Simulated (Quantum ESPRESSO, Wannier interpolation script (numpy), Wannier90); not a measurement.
# Berry curvature and Hall response of NiPt, part 2 of 4

How large a transverse current does the Berry curvature of NiPt drive, and how does it follow the filling?

Quantum ESPRESSO and Wannier90; PBE, plane waves, spinors with spin–orbit coupling; Wannier interpolation.

So far. Step 2 (Self-consistent run): The run ends ferromagnetic, in the typed pattern.

## (7) Check of the interpolation

Level of this step: PBE plane-wave DFT on spinors with spin-orbit coupling, PseudoDojo norm-conserving fully relativistic potentials; Wannier interpolation (Wannier90).

Before any sum the model is held against the path.

Contents of w.win:

```
(the same file with)
geninterp = true
```

Run with:

```bash
> OMP_NUM_THREADS=1 postw90.x w > geninterp.out
```

The program printed:

```text
[excerpt: banners, tables of k-points and intermediate centres left out]
                                    SYSTEM
                                    ------
                              Lattice Vectors (Ang)
                    a_1     2.709940   0.000000   0.000000
                    a_2     0.000000   2.709940   0.000000
                    a_3     0.000000   0.000000   3.578320
                   Unit Cell Volume:      26.27837  (Ang^3)
                        Reciprocal-Space Vectors (Ang^-1)
                    b_1     2.318570   0.000000   0.000000
                    b_2     0.000000   2.318570   0.000000
                    b_3     0.000000   0.000000   1.755904
 *----------------------------------------------------------------------------*
 |   Site       Fractional Coordinate          Cartesian Coordinate (Ang)     |
 +----------------------------------------------------------------------------+
 | ni   1   0.50000   0.50000   0.50000   |    1.35497   1.35497   1.78916    |
 | pt   1   0.00000   0.00000   0.00000   |    0.00000   0.00000   0.00000    |
 *----------------------------------------------------------------------------*
 *-------------------------------- POSTW90 -----------------------------------*
 |  Number of Wannier Functions               :                36             |
 |  Number of electrons per state             :                 1             |
 |  Scissor shift applied to conduction bands :             0.000             |
 |  Number of valence bands                   :       not defined             |
 |  Fermi energy (eV)                         :             0.000             |
 |  Output verbosity (1=low, 5=high)          :                 1             |
 |  Timing Level (1=low, 5=high)              :                 1             |
[... cut ...]
 *----------------------------------------------------------------------------*
 *----------------------------------------------------------------------------*
 *------------------------Generic Band Interpolation--------------------------*
 |  Compute Properties at given k-points      :                 T             |
 |  Calculate band gradients                  :                 F             |
 |  Write data into a single file             :                 T             |
 *----------------------------------------------------------------------------*
 *---------------------------------- K-MESH ----------------------------------*
 +----------------------------------------------------------------------------+
 |                    Distance to Nearest-Neighbour Shells                    |
 |                    ------------------------------------                    |
 |          Shell             Distance (Ang^-1)          Multiplicity         |
 |          -----             -----------------          ------------         |
 +----------------------------------------------------------------------------+
 | The b-vectors are chosen automatically                                     |
 | The following shells are used:                       1,  2                 |
 +----------------------------------------------------------------------------+
 |                        Shell   # Nearest-Neighbours                        |
 |                        -----   --------------------                        |
 |                          1               2                                 |
 |                          2               4                                 |
 +----------------------------------------------------------------------------+
 | Completeness relation is fully satisfied [Eq. (B1), PRB 56, 12847 (1997)]  |
 +----------------------------------------------------------------------------+
 |                  b_k Vectors (Ang^-1) and Weights (Ang^2)                  |
 |                  ----------------------------------------                  |
 |            No.         b_k(x)      b_k(y)      b_k(z)        w_b           |
 |            ---        --------------------------------     --------        |
 +----------------------------------------------------------------------------+
 |                           b_k Directions (Ang^-1)                          |
 |                           -----------------------                          |
 |            No.           x           y           z                         |
 |            ---        --------------------------------                     |
 +----------------------------------------------------------------------------+
 Reading restart information from file w.chk :
 written on   at 22:16:06 ... done
 *---------------------------------------------------------------------------*
 |                      Generic Band Interpolation routines                  |
 *---------------------------------------------------------------------------*
 |                                All done.                                  |
 *---------------------------------------------------------------------------*
 *===========================================================================*
 *===========================================================================*
 All done: postw90 exiting
```

Wannier model against the run's bands. Electronic bands along the path, in eV, zero at the Fermi level; # counts the bands kept:

| point | #17 | #18 | #19 | #20 | #21 | #22 | #23 | #24 |
| --- | --- | --- | --- | --- | --- | --- | --- | --- |
| Γ | -0.29 | -0.26 | -0.13 | 0.41 | 0.45 | 0.82 | 2.86 | 2.86 |
| halfway | -1.21 | -0.97 | -0.71 | -0.53 | -0.35 | 0.17 | 6.76 | 6.94 |
| X | -1.39 | -1.13 | -1.10 | -0.78 | 0.16 | 0.80 | 2.38 | 2.79 |
| halfway | -0.47 | -0.35 | -0.12 | 0.15 | 0.99 | 1.35 | 2.53 | 2.73 |
| M | 0.47 | 0.67 | 1.04 | 1.14 | 1.17 | 1.17 | 2.13 | 2.14 |
| halfway | -0.95 | -0.94 | -0.81 | -0.38 | -0.11 | 0.61 | 7.85 | 7.96 |
| Γ | -0.29 | -0.26 | -0.13 | 0.41 | 0.45 | 0.82 | 2.86 | 2.86 |
| halfway | -0.81 | -0.64 | -0.51 | -0.41 | 0.13 | 0.17 | 0.24 | 0.26 |
| Z | -1.63 | -1.31 | -1.19 | -1.01 | -0.90 | -0.56 | -0.47 | -0.37 |
| halfway | -0.75 | -0.62 | -0.58 | -0.39 | -0.02 | 0.05 | 0.17 | 0.17 |
| R | -0.17 | -0.14 | -0.08 | 0.00 | 0.01 | 0.13 | 0.53 | 0.55 |

The same for DFT:

| point | #17 | #18 | #19 | #20 | #21 | #22 | #23 | #24 |
| --- | --- | --- | --- | --- | --- | --- | --- | --- |
| Γ | -0.29 | -0.26 | -0.13 | 0.41 | 0.45 | 0.82 | 2.86 | 2.86 |
| X | -1.39 | -1.13 | -1.10 | -0.78 | 0.23 | 0.80 | 2.29 | 2.49 |
| M | 0.48 | 0.67 | 1.00 | 1.01 | 1.02 | 1.10 | 1.91 | 1.92 |
| Γ | -0.29 | -0.26 | -0.13 | 0.41 | 0.45 | 0.82 | 2.86 | 2.86 |
| Z | -1.63 | -1.31 | -1.19 | -1.01 | -0.90 | -0.56 | -0.47 | -0.37 |
| R | -0.17 | -0.14 | -0.07 | -0.05 | -0.04 | 0.12 | 0.53 | 0.55 |

This step gave:

```
miss along the path near the Fermi energy, r.m.s.  : 0.0183 eV
miss along the path near the Fermi energy, largest : 0.1639 eV
```

## (8) Hall conductivity by postw90

postw90 sums the same curvature point by point at zero temperature, here on a coarse mesh as a check of size and sign.

Contents of w.win:

```
(the same file with)
berry = true
berry_task = ahc
berry_kmesh = 20 20 16
fermi_energy_min = 20.1995
fermi_energy_max = 22.1995
fermi_energy_step = 0.1
```

Run with:

```bash
> OMP_NUM_THREADS=1 mpirun -n 4 postw90.x w > ahc.out
```

The program printed:

```text
[excerpt: banners, tables of k-points and intermediate centres left out]
                                    SYSTEM
                                    ------
                              Lattice Vectors (Ang)
                    a_1     2.709940   0.000000   0.000000
                    a_2     0.000000   2.709940   0.000000
                    a_3     0.000000   0.000000   3.578320
                   Unit Cell Volume:      26.27837  (Ang^3)
                        Reciprocal-Space Vectors (Ang^-1)
                    b_1     2.318570   0.000000   0.000000
                    b_2     0.000000   2.318570   0.000000
                    b_3     0.000000   0.000000   1.755904
 *----------------------------------------------------------------------------*
 |   Site       Fractional Coordinate          Cartesian Coordinate (Ang)     |
 +----------------------------------------------------------------------------+
 | ni   1   0.50000   0.50000   0.50000   |    1.35497   1.35497   1.78916    |
 | pt   1   0.00000   0.00000   0.00000   |    0.00000   0.00000   0.00000    |
 *----------------------------------------------------------------------------*
 *-------------------------------- POSTW90 -----------------------------------*
 |  Number of Wannier Functions               :                36             |
 |  Number of electrons per state             :                 1             |
 |  Scissor shift applied to conduction bands :             0.000             |
 |  Number of valence bands                   :       not defined             |
 |  Fermi energy     :      21 steps from   20.200 to   22.200 eV             |
 |  Output verbosity (1=low, 5=high)          :                 1             |
 |  Timing Level (1=low, 5=high)              :                 1             |
[... cut ...]
 ==========    26.4370     5.7825  1274.4455
 Fermi energy (ev):   21.1995
  Points triggering refinement:   38( 0.59%)
 AHC (S/cm)       x          y          z
 ==========   611.7919  1435.5602  1577.4377
 Fermi energy (ev):   21.2995
  Points triggering refinement:   45( 0.70%)
 AHC (S/cm)       x          y          z
 ==========  -167.1165  -331.7742  1723.3084
 Fermi energy (ev):   21.3995
  Points triggering refinement:   97( 1.52%)
 AHC (S/cm)       x          y          z
 ==========    -3.5148    -6.7464  2126.6019
 Fermi energy (ev):   21.4995
  Points triggering refinement:  105( 1.64%)
 AHC (S/cm)       x          y          z
 ==========   -16.2040   -83.8430  1657.9384
 Fermi energy (ev):   21.5995
  Points triggering refinement:   60( 0.94%)
 AHC (S/cm)       x          y          z
 ==========     0.7748   -30.0581  1789.2160
 Fermi energy (ev):   21.6995
  Points triggering refinement:   14( 0.22%)
 AHC (S/cm)       x          y          z
 ==========   -11.9405     3.7168   780.6170
 Fermi energy (ev):   21.7995
  Points triggering refinement:    0( 0.00%)
 AHC (S/cm)       x          y          z
 ==========     2.1167     6.7104   463.2616
 Fermi energy (ev):   21.8995
  Points triggering refinement:    8( 0.12%)
 AHC (S/cm)       x          y          z
 ==========     2.1131    -0.4885   424.7202
 Fermi energy (ev):   21.9995
  Points triggering refinement:    0( 0.00%)
 AHC (S/cm)       x          y          z
 ==========     2.1219     4.1861   258.0642
 Fermi energy (ev):   22.0995
  Points triggering refinement:    0( 0.00%)
 AHC (S/cm)       x          y          z
 ==========     0.1878    -1.1083   275.1015
 Fermi energy (ev):   22.1995
  Points triggering refinement:    0( 0.00%)
 AHC (S/cm)       x          y          z
 ==========     0.6488     5.8074   185.0240
 *===========================================================================*
 *===========================================================================*
 All done: postw90 exiting
```

T = 0 K, mesh [20, 20, 16]. Table of anomalous Hall conductivity by shift of the Fermi energy, zero at the Fermi energy typed for the model:

| shift of the Fermi energy (eV) | yz (S/cm) | zx (S/cm) | xy (S/cm) |
| --- | --- | --- | --- |
| -1.000 | 136 | 62.4 | -765 |
| -0.900 | 13.3 | 272 | -2220 |
| -0.800 | 840 | 2125 | -4347 |
| -0.700 | 92.2 | 49.9 | -2304 |
| -0.600 | -50.4 | 51.1 | -4168 |
| -0.500 | 44.3 | -150 | -2506 |
| -0.400 | 8.7 | -14.7 | -2880 |
| -0.300 | -28.5 | -86.7 | -1147 |
| -0.200 | 57.9 | 33.6 | -1654 |
| -0.100 | 26.4 | 5.8 | 1274 |
| 0.000 | 612 | 1436 | 1577 |
| 0.100 | -167 | -332 | 1723 |
| 0.200 | -3.5 | -6.7 | 2127 |
| 0.300 | -16.2 | -83.8 | 1658 |
| 0.400 | 0.8 | -30.1 | 1789 |
| 0.500 | -11.9 | 3.7 | 781 |
| 0.600 | 2.1 | 6.7 | 463 |
| 0.700 | 2.1 | -0.5 | 425 |
| 0.800 | 2.1 | 4.2 | 258 |
| 0.900 | 0.2 | -1.1 | 275 |
| 1.000 | 0.6 | 5.8 | 185 |

The scan is centred on the Fermi energy typed for the model. At zero temperature and on this coarse mesh it is a rough check: at zero shift it gives (612, 1436, 1577) S/cm, and the dense sum at 300 K, made further on, gives (0, 0, 1276). The two lie far apart, so the check confirms nothing.

(Part 2 of 4 ends here.)

[Logs and program files are shortened in this print: banners, set-up blocks, solver, clock and traceback lines can be left out without a mark of their own.]

[Logs are printed without paths, hosts, clocks, repeated set-up lines and the standing remarks that a program may print on its own settings, such as how far it seeks lower states.]

[Hosts, paths, dates, database ids (printed as entryN), source tags and the programs' standing remarks are cut or masked in the printed files.]

[Where a cell is said to come from a database of computed structures, the database is the Materials Project.]

[Lattice constants of own cells that a recipe calls measured were typed without a cited source.]

[This study's Quantum ESPRESSO runs used version 7.5.]
